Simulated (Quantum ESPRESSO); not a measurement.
**Band extrema and thermoelectric coefficients of GaAs**

Wanted: the gap, valleys, effective masses and constant-relaxation-time transport of GaAs.

Calculated with Quantum ESPRESSO 7.5; DFT PBEsol, scalar-relativistic, plane waves, GBRV ultrasoft pseudopotentials.

Experimental background.

For GaAs, zincblende (commercial semi-insulating (001) wafer, relaxed), “Investigation of Radiation Effect on Structural and Optical Properties of GaAs under High-Energy Electron Irradiation” (2022, pmc:9457441) gives, by high-resolution XRD, reciprocal space mapping: lattice constant a (cubic a from (004) reciprocal space maps; peak position was aligned …) 5.653 Å [Peak position aligned to 66.049 deg for all samples, so the value is effectively fixed by …].

For GaAs, zincblende (semi-insulating GaAs(001) reference substrate, 300 K), “Evidence of valence band perturbations in GaAsN/GaAs(001): A combined variable-angle spectroscopic ellipsometry and modulated photoreflectance investigation” (2008, arxiv:0805.2212) gives, by modulated photoreflectance, low-field lineshape fit: band gap (direct gap E0 at Gamma from PR) 1.418 ± 0.005 eV.

This is a report of a sequence of runs, with most program output left out.

## 1. Set-up

It takes space group F-43m (No. 216, cubic). Conventional cell: a = 5.653 Å, b = 5.653 Å, c = 5.653 Å, α = 90.00°, β = 90.00°, γ = 90.00°. As has 4 Ga at 2.45 Å nearest. Nearest to Ga lie 4 As at 2.45 Å. Farther neighbours are not listed.

## 2. A first look on a coarse mesh

A cheap first run: it tells metal from semiconductor and sets the mesh and the occupations of what follows.

probe.in reads:

```
&control
   calculation = 'scf'
   prefix = 'x'
   outdir = './tmp'
   pseudo_dir = './pseudo'
   tprnfor = .true.
   tstress = .true.
   verbosity = 'high'
/
&system
   ibrav = 0
   nat = 2
   ntyp = 2
   ecutwfc = 45.0
   ecutrho = 270.0
   occupations = 'smearing'
   smearing = 'gaussian'
   degauss = 0.01
/
&electrons
   conv_thr = 1.0d-07
   mixing_beta = 0.7
   electron_maxstep = 100
/
ATOMIC_SPECIES
 As     74.9216  As.upf
 Ga     69.7230  Ga.upf
CELL_PARAMETERS angstrom
     0.000000000    2.826500000    2.826500000
     2.826500000    0.000000000    2.826500000
     2.826500000    2.826500000    0.000000000
ATOMIC_POSITIONS crystal
 As     0.000000000   0.000000000   0.000000000
 Ga     0.250000000   0.250000000   0.250000000
K_POINTS automatic
 6 6 6 0 0 0
```

Launch:

```bash
> OMP_NUM_THREADS=1 mpirun -n 4 pw.x -nk 4 -in probe.in > probe.out
```

Wall time 4.4 s (4 MPI ranks of Arm Neoverse V1, shared host); peak memory 0.08 GiB.

This step gave:

```yaml
free_energy: -6190.8551 eV
energy_per_atom: -3095.4275 eV
volume_per_atom: 22.58 Å³
pressure: -0.29 GPa
gap_on_the_ground_state_mesh: 0.4503 eV
```

The cell starts near rest (-0.3 GPa), and the mesh shows a gap of 0.45 eV.

## 3. Relaxation

Band edges move by tens of meV for each per cent of volume, so cell and ions are relaxed before anything is read from the bands.

relax.in reads:

```
&control
   calculation = 'vc-relax'
   prefix = 'x'
   outdir = './tmp'
   pseudo_dir = './pseudo'
   tprnfor = .true.
   tstress = .true.
   forc_conv_thr = 2.0d-05
   etot_conv_thr = 1.0d-07
   nstep = 40
/
&system
   ibrav = 0
   nat = 2
   ntyp = 2
   ecutwfc = 45.0
   ecutrho = 270.0
   occupations = 'fixed'
   nbnd = 14
/
&electrons
   conv_thr = 1.0d-11
   mixing_beta = 0.7
   electron_maxstep = 100
/
&ions
/
&cell
   press_conv_thr = 0.1
/
ATOMIC_SPECIES
 As     74.9216  As.upf
 Ga     69.7230  Ga.upf
CELL_PARAMETERS angstrom
     0.000000000    2.826500000    2.826500000
     2.826500000    0.000000000    2.826500000
     2.826500000    2.826500000    0.000000000
ATOMIC_POSITIONS crystal
 As     0.000000000   0.000000000   0.000000000
 Ga     0.250000000   0.250000000   0.250000000
K_POINTS automatic
 10 10 10 0 0 0
```

Launch:

```bash
> OMP_NUM_THREADS=1 mpirun -n 4 pw.x -nk 4 -in relax.in > relax.out
```

Wall time 41 s (4 MPI ranks); peak memory 0.08 GiB; 2.7 min of CPU time.

Little changed from the start: no atom moved by 0.005 Å and no cell edge by 0.1 %.

Numbers from this step:

| Quantity | Value |
| --- | --- |
| free energy | -6190.8809 eV |
| energy per atom | -3095.4404 eV |
| volume per atom | 22.62 Å³ |
| pressure | 0.003000 GPa |
| gap on the ground-state mesh | 0.4419 eV |

## 4. Ground state

The self-consistent density of the unstrained cell, on which its band runs build.

scf.in reads:

```
&control
   calculation = 'scf'
   prefix = 'x'
   outdir = './tmp'
   pseudo_dir = './pseudo'
   tprnfor = .true.
   tstress = .true.
/
&system
   ibrav = 0
   nat = 2
   ntyp = 2
   ecutwfc = 45.0
   ecutrho = 270.0
   occupations = 'fixed'
   nbnd = 14
/
&electrons
   conv_thr = 1.0d-12
   mixing_beta = 0.7
   electron_maxstep = 100
/
ATOMIC_SPECIES
 As     74.9216  As.upf
 Ga     69.7230  Ga.upf
CELL_PARAMETERS angstrom
     0.000000000    2.827986475    2.827986475
     2.827986475    0.000000000    2.827986475
     2.827986475    2.827986475    0.000000000
ATOMIC_POSITIONS crystal
 As     0.000000000   0.000000000   0.000000000
 Ga     0.250000000   0.250000000   0.250000000
K_POINTS automatic
 10 10 10 0 0 0
```

Launch:

```bash
> OMP_NUM_THREADS=1 mpirun -n 4 pw.x -nk 4 -in scf.in > scf.out
```

The job ended after 13 s (4 MPI ranks; peak memory 0.08 GiB; 50 s of CPU time).

Numbers from this step:

```
pressure : 0.002 GPa
```

At this level the gap is 0.44 eV on the k-mesh of the self-consistent run, which can miss the band edges.

## 5. Band mesh and path

A mesh of 18×18×18 points at fixed density shows where the extrema lie and feeds the interpolation.

nscf.in reads:

```
&control
  verbosity = 'high'
   calculation = 'nscf'
   prefix = 'x'
   outdir = './tmp'
   pseudo_dir = './pseudo'
/
&system
  nbnd = 20
   ibrav = 0
   nat = 2
   ntyp = 2
   ecutwfc = 45.0
   ecutrho = 270.0
   occupations = 'fixed'
/
&electrons
  diago_full_acc = .true.
  diago_thr_init = 1.0d-9
   conv_thr = 1.0d-12
   mixing_beta = 0.7
   electron_maxstep = 100
/
ATOMIC_SPECIES
 As     74.9216  As.upf
 Ga     69.7230  Ga.upf
CELL_PARAMETERS angstrom
     0.000000000    2.827986475    2.827986475
     2.827986475    0.000000000    2.827986475
     2.827986475    2.827986475    0.000000000
ATOMIC_POSITIONS crystal
 As     0.000000000   0.000000000   0.000000000
 Ga     0.250000000   0.250000000   0.250000000
K_POINTS automatic
 18 18 18 0 0 0
```

Launch:

```bash
> OMP_NUM_THREADS=1 mpirun -n 4 pw.x -nk 4 -in nscf.in > nscf.out
```

The job ended after 27 s (4 MPI ranks; peak memory 0.08 GiB).

This step gave:

```
gap on the band mesh : 0.4419 eV
```

## 6. Bands along a path

Eigenvalues along a path through the zone show the dispersion between the points of the mesh.

A path through the symmetry points, for the eye.

bands.in, as its differences from nscf.in of step 5:

```diff
@@ -2,3 +2,3 @@
   verbosity = 'high'
-   calculation = 'nscf'
+   calculation = 'bands'
    prefix = 'x'
@@ -33,3 +33,12 @@
  Ga     0.250000000   0.250000000   0.250000000
-K_POINTS automatic
- 18 18 18 0 0 0
+K_POINTS crystal
+ 50
+   0.000000000  0.000000000  0.000000000 1
+  -0.062500000 -0.062500000  0.000000000 1
+  -0.125000000 -0.125000000  0.000000000 1
+  -0.187500000 -0.187500000  0.000000000 1
+  -0.250000000 -0.250000000  0.000000000 1
+  -0.312500000 -0.312500000  0.000000000 1
+  -0.375000000 -0.375000000  0.000000000 1
+  -0.437500000 -0.437500000  0.000000000 1
+      [... 42 more points cut here ...]
```

Launch:

```bash
> OMP_NUM_THREADS=1 mpirun -n 4 pw.x -nk 4 -in bands.in > bands.out
```

The job ended after 8.1 s (4 MPI ranks; peak memory 0.09 GiB).

Electronic bands along the path, in eV, zero at the Fermi or highest occupied level of the dense run; v1 is the highest filled band, c1 the lowest empty one:

| point | v3 | v2 | v1 | c1 | c2 | c3 | c4 |
| --- | --- | --- | --- | --- | --- | --- | --- |
| Γ | 0.00 | 0.00 | 0.00 | 0.44 | 3.70 | 3.70 | 3.70 |
| halfway | -4.11 | -1.70 | -1.70 | 1.90 | 3.20 | 6.59 | 6.59 |
| X | -6.84 | -2.69 | -2.69 | 1.35 | 1.57 | 10.15 | 10.15 |
| halfway | -6.79 | -3.23 | -2.58 | 1.55 | 2.49 | 9.16 | 9.40 |
| U | -6.66 | -3.90 | -2.27 | 1.87 | 4.57 | 7.90 | 8.04 |
| jump to K | -6.66 | -3.90 | -2.27 | 1.87 | 4.57 | 7.90 | 8.04 |
| halfway | -4.58 | -2.47 | -0.68 | 2.65 | 4.68 | 4.78 | 5.57 |
| Γ | 0.00 | 0.00 | 0.00 | 0.44 | 3.70 | 3.70 | 3.70 |
| halfway | -4.17 | -0.68 | -0.68 | 1.38 | 4.57 | 4.57 | 5.88 |
| L | -6.67 | -1.14 | -1.14 | 0.93 | 4.59 | 4.59 | 7.61 |
| halfway | -6.51 | -3.26 | -1.95 | 2.98 | 4.08 | 6.31 | 7.63 |
| W | -6.66 | -3.57 | -3.38 | 4.59 | 4.63 | 5.36 | 5.95 |
| halfway | -6.76 | -3.17 | -3.07 | 2.46 | 2.69 | 8.10 | 8.30 |
| X | -6.84 | -2.69 | -2.69 | 1.35 | 1.57 | 10.15 | 10.15 |

The path shows a direct gap of 0.44 eV (valence top at Γ, conduction bottom at Γ).

## 7. Search between mesh points

An extremum need not lie on a mesh point. Small steps around each candidate give slope and curvature, and a Newton step moves towards the true extremum.

bands.in reads:

```
&control
  verbosity = 'high'
   calculation = 'bands'
   prefix = 'x'
   outdir = './tmp'
   pseudo_dir = './pseudo'
/
&system
  nbnd = 20
   ibrav = 0
   nat = 2
   ntyp = 2
   ecutwfc = 45.0
   ecutrho = 270.0
   occupations = 'fixed'
/
&electrons
  diago_full_acc = .true.
  diago_thr_init = 1.0d-9
   conv_thr = 1.0d-12
   mixing_beta = 0.7
   electron_maxstep = 100
/
ATOMIC_SPECIES
 As     74.9216  As.upf
 Ga     69.7230  Ga.upf
CELL_PARAMETERS angstrom
     0.000000000    2.827986475    2.827986475
     2.827986475    0.000000000    2.827986475
     2.827986475    2.827986475    0.000000000
ATOMIC_POSITIONS crystal
 As     0.000000000   0.000000000   0.000000000
 Ga     0.250000000   0.250000000   0.250000000
K_POINTS crystal
 19
   0.000000000  0.444444444  0.444444444 1
   0.000000000  0.468500706  0.468500706 1
   0.024056261  0.444444444  0.468500706 1
   0.024056261  0.468500706  0.444444444 1
   0.017010345  0.461454790  0.478465135 1
  -0.017010345  0.461454790  0.444444444 1
   0.017010345  0.478465135  0.461454790 1
  -0.017010345  0.444444444  0.461454790 1
   0.034020691  0.461454790  0.461454790 1
   0.000000000  0.427434099  0.461454790 1
   0.000000000  0.420388183  0.420388183 1
  -0.024056261  0.444444444  0.420388183 1
  -0.024056261  0.420388183  0.444444444 1
  -0.017010345  0.427434099  0.410423754 1
   0.017010345  0.427434099  0.444444444 1
  -0.017010345  0.410423754  0.427434099 1
   0.017010345  0.444444444  0.427434099 1
  -0.034020691  0.427434099  0.427434099 1
   0.000000000  0.461454790  0.427434099 1
```

Run time: 4.3 s. Hardware: 4 MPI ranks; peak memory 0.09 GiB.

## 8. Search between mesh points

bands.in reads:

```
&control
  verbosity = 'high'
   calculation = 'bands'
   prefix = 'x'
   outdir = './tmp'
   pseudo_dir = './pseudo'
/
&system
  nbnd = 20
   ibrav = 0
   nat = 2
   ntyp = 2
   ecutwfc = 45.0
   ecutrho = 270.0
   occupations = 'fixed'
/
&electrons
  diago_full_acc = .true.
  diago_thr_init = 1.0d-9
   conv_thr = 1.0d-12
   mixing_beta = 0.7
   electron_maxstep = 100
/
ATOMIC_SPECIES
 As     74.9216  As.upf
 Ga     69.7230  Ga.upf
CELL_PARAMETERS angstrom
     0.000000000    2.827986475    2.827986475
     2.827986475    0.000000000    2.827986475
     2.827986475    2.827986475    0.000000000
ATOMIC_POSITIONS crystal
 As     0.000000000   0.000000000   0.000000000
 Ga     0.250000000   0.250000000   0.250000000
K_POINTS crystal
 19
   0.000000000  0.431437173  0.431437173 1
   0.000000000  0.439455927  0.439455927 1
   0.008018754  0.431437173  0.439455927 1
   0.008018754  0.439455927  0.431437173 1
   0.005670115  0.437107288  0.442777403 1
  -0.005670115  0.437107288  0.431437173 1
   0.005670115  0.442777403  0.437107288 1
  -0.005670115  0.431437173  0.437107288 1
   0.011340230  0.437107288  0.437107288 1
   0.000000000  0.425767058  0.437107288 1
   0.000000000  0.423418419  0.423418419 1
  -0.008018754  0.431437173  0.423418419 1
  -0.008018754  0.423418419  0.431437173 1
  -0.005670115  0.425767058  0.420096943 1
   0.005670115  0.425767058  0.431437173 1
  -0.005670115  0.420096943  0.425767058 1
   0.005670115  0.431437173  0.425767058 1
  -0.011340230  0.425767058  0.425767058 1
   0.000000000  0.437107288  0.425767058 1
```

Wall time 4.5 s (4 MPI ranks); peak memory 0.09 GiB; 18 s of CPU time.

## 9. Effective masses

Central differences along 13 directions give the curvature at each extremum. Two step lengths are used, which the caption names.

bands.in reads:

```
&control
  verbosity = 'high'
   calculation = 'bands'
   prefix = 'x'
   outdir = './tmp'
   pseudo_dir = './pseudo'
/
&system
  nbnd = 20
   ibrav = 0
   nat = 2
   ntyp = 2
   ecutwfc = 45.0
   ecutrho = 270.0
   occupations = 'fixed'
/
&electrons
  diago_full_acc = .true.
  diago_thr_init = 1.0d-9
   conv_thr = 1.0d-12
   mixing_beta = 0.7
   electron_maxstep = 100
/
ATOMIC_SPECIES
 As     74.9216  As.upf
 Ga     69.7230  Ga.upf
CELL_PARAMETERS angstrom
     0.000000000    2.827986475    2.827986475
     2.827986475    0.000000000    2.827986475
     2.827986475    2.827986475    0.000000000
ATOMIC_POSITIONS crystal
 As     0.000000000   0.000000000   0.000000000
 Ga     0.250000000   0.250000000   0.250000000
K_POINTS crystal
 212
   0.000000000  0.000000000  0.000000000 1
   0.000000000  0.003600704  0.003600704 1
   0.003600704  0.000000000  0.003600704 1
   0.003600704  0.003600704  0.000000000 1
   0.002546082  0.002546082  0.005092165 1
  -0.002546082  0.002546082  0.000000000 1
   0.002546082  0.005092165  0.002546082 1
  -0.002546082  0.000000000  0.002546082 1
      [... 204 more points cut here ...]
```

The job ended after 35 s (4 MPI ranks; peak memory 0.09 GiB; 2.3 min of CPU time).

Numbers from this step:

```
gap                             : 0.4419 eV
least direct gap at the extrema : 0.4419 eV
```

Principal masses from central differences at 0.008 and 0.03 1/Å; none where several bands meet, where no mass tensor could be fitted or where the gap at the point is too small for a parabola; 0.04 and 0.08 1/Å away from Γ, extrapolated to zero step, since the plane-wave count jumps with k. Band extrema:

| band | point | k1 | k2 | k3 | valleys in the zone | degeneracy | E - E_VBM (eV) | direct gap there (eV) | m1 (m_e) | m2 (m_e) | m3 (m_e) | DOS mass of one valley (m_e) | conductivity mass (m_e) | non-parabolicity (1/eV) |
| --- | --- | --- | --- | --- | --- | --- | --- | --- | --- | --- | --- | --- | --- | --- |
| conduction | Γ | 0 | 0 | 0 | 1 | 1 | 0.4419 | 0.4419 | 0.0262 | 0.0262 | 0.0262 | 0.0262 | 0.0262 | 2.2 |
| conduction | L | 0 | 0 | 0.5 | 4 | 1 | 0.9245 | 2.069 | 0.0991 | 0.0991 | 1.67 | 0.254 | 0.144 | 0.35 |
| conduction | Γ-X 0.86 | 0 | 0.4301 | 0.4301 | 6 | 1 | 1.311 | 3.92 | 0.213 | 0.213 | 1.11 | 0.37 | 0.292 | - |
| valence | Γ | 0 | 0 | 0 | 1 | 3 | 0 | 0.4419 | - | - | - | - | - | - |

Cartesian directions of the cell. Directional masses, by row:

| band | point | branch from the edge | offset from the edge (eV) | m along 100 (m_e) | m along 010 (m_e) | m along 001 (m_e) | m along 110 (m_e) | m along 101 (m_e) | m along 011 (m_e) | m along 111 (m_e) |
| --- | --- | --- | --- | --- | --- | --- | --- | --- | --- | --- |
| conduction | Γ | 1 | 0 | 0.0261 | 0.0261 | 0.0261 | 0.0262 | 0.0262 | 0.0262 | 0.0262 |
| conduction | L | 1 | 0 | 0.144 | 0.144 | 0.144 | 0.266 | 0.0992 | 0.0992 | 0.111 |
| conduction | Γ-X 0.86 | 1 | 0 | 1.12 | 0.213 | 0.213 | 0.358 | 0.358 | 0.214 | 0.292 |
| valence | Γ | 1 | 0 | 0.34 | 0.34 | 0.34 | 2.45 | 2.45 | 2.45 | 0.8 |
| valence | Γ | 2 | 0 | 0.34 | 0.34 | 0.34 | 0.34 | 0.34 | 0.34 | 0.8 |
| valence | Γ | 3 | 0 | 0.026 | 0.026 | 0.026 | 0.0245 | 0.0245 | 0.0245 | 0.024 |

Band alignment, in eV, zero at the valence-band maximum:

|  | energy (eV) |
| --- | --- |
| conduction Γ | 0.44 |
| conduction L | 0.93 |
| conduction Γ-X 0.86 | 1.31 |
| valence Γ | 0.00 |
| valence Γ | 0.00 |
| valence Γ | 0.00 |

The refined gap is 0.442 eV, within a few meV of the value on the ground-state mesh. The valence top is threefold here, which spin–orbit coupling would split.

(Part 1 of 2 ends here.)

[Launcher and loader lines and one remark on files are left out of these logs.]

[Logs are printed without paths, hosts, clocks, repeated set-up lines and the standing remarks that a program may print on its own settings, such as how far it seeks lower states.]

[Hosts, paths, dates, database ids (printed as entryN), source tags and the programs' standing remarks are cut or masked in the printed files.]
